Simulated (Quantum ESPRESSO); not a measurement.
## CdS (Hawleyite): zone-centre phonons

Which modes does CdS (Hawleyite) have at the zone centre?

Method: DFT LDA, scalar-relativistic, plane waves, JTH PAW pseudopotentials, in Quantum ESPRESSO 7.5.

This is a report of a sequence of runs, with most program output left out.

### 1. Set-up

It takes space group F-43m (No. 216, cubic). The conventional cell has a = 5.833 Å, b = 5.833 Å, c = 5.833 Å, α = 90.00°, β = 90.00°, γ = 90.00°. Nearest to Cd lie 4 S at 2.53 Å. S has 4 Cd at 2.53 Å nearest. Farther neighbours and most contacts between anions are not listed.

### 2. A probe with smearing

A cheap run with smearing and empty bands tells whether the crystal has a gap, which decides between fixed occupations and smearing later on.

probe.in

```
&control
   calculation = 'scf'
   prefix = 'x'
   outdir = './tmp'
   pseudo_dir = './pseudo'
   tprnfor = .true.
   tstress = .true.
   verbosity = 'high'
/
&system
   ibrav = 2
   celldm(1) = 11.02277248
   nat = 2
   ntyp = 2
   ecutwfc = 50.0
   ecutrho = 400.0
   occupations = 'smearing'
   smearing = 'gaussian'
   degauss = 0.01
/
&electrons
   conv_thr = 1.0d-07
   mixing_beta = 0.7
   electron_maxstep = 100
/
ATOMIC_SPECIES
 Cd    112.4140  Cd.upf
 S      32.0600  S.upf
ATOMIC_POSITIONS crystal
 Cd     0.000000000   0.000000000   0.000000000
 S      0.250000000   0.250000000   0.250000000
K_POINTS automatic
 6 6 6 0 0 0
```

On the command line:

```console
$ OMP_NUM_THREADS=1 mpirun -n 4 pw.x -nk 4 -in probe.in > probe.out
```

The job ended after 4.6 s (4 MPI ranks of Arm Neoverse V1, shared host).

Read from the output:

| Item | Value |
| --- | --- |
| volume per atom | 24.81 Å³ |
| pressure | -2.609 GPa |
| gap on the k-mesh | 0.8424 eV |

A gap of 0.84 eV opens on this mesh, so the crystal is taken as an insulator; the start stands at -2.6 GPa.

### 3. Relaxing the cell and atoms

The relaxation runs at a cutoff a fifth above that of the response, since stress converges more slowly with the basis than frequencies do. Forces and stress are brought to rest with tight thresholds.

relax.in

```
&control
   calculation = 'vc-relax'
   prefix = 'x'
   outdir = './tmp'
   pseudo_dir = './pseudo'
   tprnfor = .true.
   tstress = .true.
   forc_conv_thr = 2.0d-05
   etot_conv_thr = 1.0d-07
   nstep = 40
/
&system
   ibrav = 2
   celldm(1) = 11.02277248
   nat = 2
   ntyp = 2
   ecutwfc = 60
   ecutrho = 480.0
   occupations = 'fixed'
   nbnd = 11
/
&electrons
   conv_thr = 1.0d-11
   mixing_beta = 0.7
   electron_maxstep = 100
/
&ions
/
&cell
   press_conv_thr = 0.2
/
ATOMIC_SPECIES
 Cd    112.4140  Cd.upf
 S      32.0600  S.upf
ATOMIC_POSITIONS crystal
 Cd     0.000000000   0.000000000   0.000000000
 S      0.250000000   0.250000000   0.250000000
K_POINTS automatic
 8 8 8 0 0 0
```

On the command line:

```console
$ OMP_NUM_THREADS=1 mpirun -n 4 pw.x -nk 4 -in relax.in > relax.out
```

The job ended after 75 s (4 MPI ranks; 5 min of CPU time).

The steps of the relaxation:

| step | energy less that of the first step (eV) | largest force (eV/Å) | pressure (GPa) | volume (Å³) |
| --- | --- | --- | --- | --- |
| 1 | 0.0000 | 0.0000 | -2.50 | 49.62 |
| 2 | -0.0083 | 0.0000 | -1.74 | 48.99 |
| 3 | -0.0150 | 0.0000 | -0.51 | 48.05 |
| 4 | -0.0155 | 0.0000 | 0.03 | 47.68 |
| 5 | -0.0155 | 0.0000 | 0.00 | 47.69 |
| 6 | -0.0155 | 0.0000 | 0.00 | 47.69 |
| 7 | -0.0147 | 0.0000 | -0.04 | 47.69 |

| conventional cell, symmetrised | before | after | change |
| --- | --- | --- | --- |
| a (Å) | 5.833 | 5.757 | -1.3 % |
| b (Å) | 5.833 | 5.757 | -1.3 % |
| c (Å) | 5.833 | 5.757 | -1.3 % |
| volume (Å³/atom) | 24.81 | 23.85 | -3.9 % |

The relaxed structure:

```
Cd S
1.0
    -2.87836    0.00000    2.87836
     0.00000    2.87836    2.87836
    -2.87836    2.87836    0.00000
Cd S
1 1
Direct
  0.00000 0.00000 0.00000
  0.25000 0.25000 0.25000
```

The last row of the table of steps is pw.x's closing run on a basis chosen anew for the final cell, so its energy can jump.

Read from the output:

- volume per atom: 23.85 Å³
- pressure: -0.036 GPa
- gap on the k-mesh: 0.9251 eV

The volume changes by -3.9 % from the cell with which this run began.

### 4. Ground state

Perturbation theory inherits every error of the wavefunctions, so the threshold is set near the limit of the arithmetic. With a gap, occupations are fixed, which also allows the response to an electric field.

scf.in

```
&control
   calculation = 'scf'
   prefix = 'x'
   outdir = './tmp'
   pseudo_dir = './pseudo'
   tprnfor = .true.
   tstress = .true.
/
&system
   ibrav = 2
   celldm(1) = 10.87863525
   nat = 2
   ntyp = 2
   ecutwfc = 50.0
   ecutrho = 400.0
   occupations = 'fixed'
   nbnd = 11
/
&electrons
   conv_thr = 1.0d-12
   mixing_beta = 0.7
   electron_maxstep = 100
/
ATOMIC_SPECIES
 Cd    112.4140  Cd.upf
 S      32.0600  S.upf
ATOMIC_POSITIONS crystal
 Cd     0.000000000   0.000000000   0.000000000
 S      0.250000000   0.250000000   0.250000000
K_POINTS automatic
 8 8 8 0 0 0
```

On the command line:

```console
$ OMP_NUM_THREADS=1 mpirun -n 4 pw.x -nk 4 -in scf.in > scf.out
```

Elapsed: 10 s, on 4 MPI ranks; 41 s of CPU time.

Read from the output:

```
pressure : -0.142 GPa
```

The cell stands at -0.14 GPa, close enough for phonons.

### 5. Zone-centre response

At q = 0 one unit cell holds all displacements; symmetry groups them into irreducible representations that are solved one by one. The response to a field gives ε∞ and the Born charges, which polar modes need.

ph.in

```
phonons
&inputph
   prefix = 'x'
   outdir = './tmp'
   fildyn = 'g.dyn'
   tr2_ph = 1.0d-18
   epsil = .true.
/
0.000000000000 0.000000000000 0.000000000000
```

On the command line:

```console
$ OMP_NUM_THREADS=1 mpirun -n 4 ph.x -nk 4 -in ph.in > ph.out
```

It took 2.1 min on 4 MPI ranks; 8.2 min of CPU time.

Numbers from this step:

```yaml
miss_of_the_charge_sum_rule: 0.02529 e
largest_acoustic_frequency_at_the_zone_centre_before_the_sum_rule: -0.24 cm⁻¹
highest_optical_zone_centre_mode_no_lo_to_term: 243.8 cm⁻¹
lowest_optical_zone_centre_mode: 243.8 cm⁻¹
mean_high_frequency_dielectric_constant: 7.627
largest_born_charge_in_size_third_of_the_trace: 2.199 e
```

Born charge (rows field, columns displacement), before the sum rule (e), principal values of the symmetric part by kind of site:

| atom | atoms with these values | low | middle | high | mean |
| --- | --- | --- | --- | --- | --- |
| Cd1 | 1 | 2.17 | 2.17 | 2.17 | 2.17 |
| S2 | 1 | -2.20 | -2.20 | -2.20 | -2.20 |

In full for S2:

```
-2.20  0.00  0.00
 0.00 -2.20  0.00
 0.00  0.00 -2.20
```

High-frequency dielectric tensor:

```
7.63 0.00 0.00
0.00 7.63 0.00
0.00 0.00 7.63
```

The acoustic modes at Γ come out as far as 0.2 cm⁻¹ from zero, where they should vanish, a small numerical error; the Born charges miss their sum rule by 0.025 e, which is fair.

### 6. Modes with the sum rule

A rigid shift of the crystal must cost nothing, but grids and finite bases break this; the acoustic sum rule is imposed before the matrix is diagonalised again. With Born charges the intensities follow, and the static dielectric tensor.

dynmat.in

```
&input
   fildyn = 'g.dyn'
   asr = 'simple'
   fileig = 'dynmat.eig'
   lperm = .true.
/
```

On the command line:

```console
$ dynmat.x -in dynmat.in > dynmat.out
```

The job ended after 0.46 s (1 thread).

Read from the output:

```
mean static dielectric constant : 10.95
```

Unit eigenvectors of the mass-weighted matrix after the sum rule; no LO-TO term. The modes at Γ (shares of kinetic energy by element, %):

| mode | frequency (cm⁻¹) | symmetry | Cd % | S % |
| --- | --- | --- | --- | --- |
| 1 | 0.0 | acoustic | 78 | 22 |
| 2 | 0.0 | acoustic | 78 | 22 |
| 3 | 0.0 | acoustic | 78 | 22 |
| 4 | 243.8 | T2 | 22 | 78 |
| 5 | 243.8 | T2 | 22 | 78 |
| 6 | 243.8 | T2 | 22 | 78 |

Displacements in mode 5 (243.8 cm⁻¹), the largest set to 1:
```
Cd1  0.00  0.00 -0.29
S2   0.00  0.00  1.00
```

Degenerate modes summed, no LO-TO term. Lines of the infrared spectrum (strongest = 100):

| position (cm⁻¹) | lines merged | label | IR intensity, relative |
| --- | --- | --- | --- |
| 244 | 3 | T2 | 100 |

Static dielectric tensor (ions relaxed, fixed cell):

```
10.95  0.00  0.00
 0.00 10.95  0.00
 0.00  0.00 10.95
```

The rule moves no optical mode by more than 0.1 cm⁻¹.

### 7. Modes along a direction of q (1 0 0)

A longitudinal polar mode sets up a macroscopic field that stiffens it; the term hangs on the direction from which q goes to zero.

dynmat.in

```
&input
   fildyn = 'g.dyn'
   asr = 'simple'
   fileig = 'dynmat.eig'
   q(1) = 1.0
   q(2) = 0.0
   q(3) = 0.0
/
```

On the command line:

```console
$ dynmat.x -in dynmat.in > dynmat.out
```

The job ended after 0.45 s (1 thread).

Read from the output:

```
highest mode moved by the LO-TO term : 292.2 cm⁻¹
```

Zone-centre frequencies as printed; negative means imaginary. Modes:

| mode | frequency (cm⁻¹) |
| --- | --- |
| 1 | 0 |
| 2 | 0 |
| 3 | 0 |
| 4 | 243.8 |
| 5 | 243.8 |
| 6 | 292.2 |

The field moves one mode, from 244 to 292 cm⁻¹; the others stay.

### 8. What came out

| Property | Result |
| --- | --- |
| space group after relaxation | F-43m |
| volume per atom | 23.8 Å³ |
| gap on the k-mesh | 0.925 eV |
| highest optical zone-centre mode (no LO-TO term) | 243.8 cm⁻¹ |
| highest mode moved by the LO-TO term (probably not converged in the k mesh) | 292.2 cm⁻¹ |
| mean high-frequency dielectric constant (probably not converged in the k mesh) | 7.63 |
| largest Born charge in size (third of the trace) (probably not converged in the k mesh) | 2.20 e |
| mean static dielectric constant (probably not converged in the k mesh) | 11.0 |
| imaginary optical modes at the zone centre (no q mesh in this session) | none |

What this shows: At the LDA level the optical modes of CdS (Hawleyite) at the zone centre (no LO-TO term) lie at 244 cm⁻¹. Along the directions run, the highest mode that the macroscopic field moves lies at 292 cm⁻¹. Lattice motion raises the mean dielectric constant from 7.627 to 10.95. ε∞, the Born charges and what follows from them are probably not converged in the k mesh. The Lyddane-Sachs-Teller relation holds: (ωLO/ωTO)² is 1.44 and ε₀/ε∞ is 1.44. These are harmonic frequencies at zero temperature: anharmonic shifts and linewidths and thermal expansion are left out.

[Host names and launcher messages were left out of these logs when they were recorded.]

[Logs are printed without paths, hosts, clocks, repeated set-up lines and the standing remarks that a program may print on its own settings, such as how far it seeks lower states.]

[Hosts, paths, dates, database ids (printed as entryN), source tags and the programs' standing remarks are cut or masked in the printed files.]
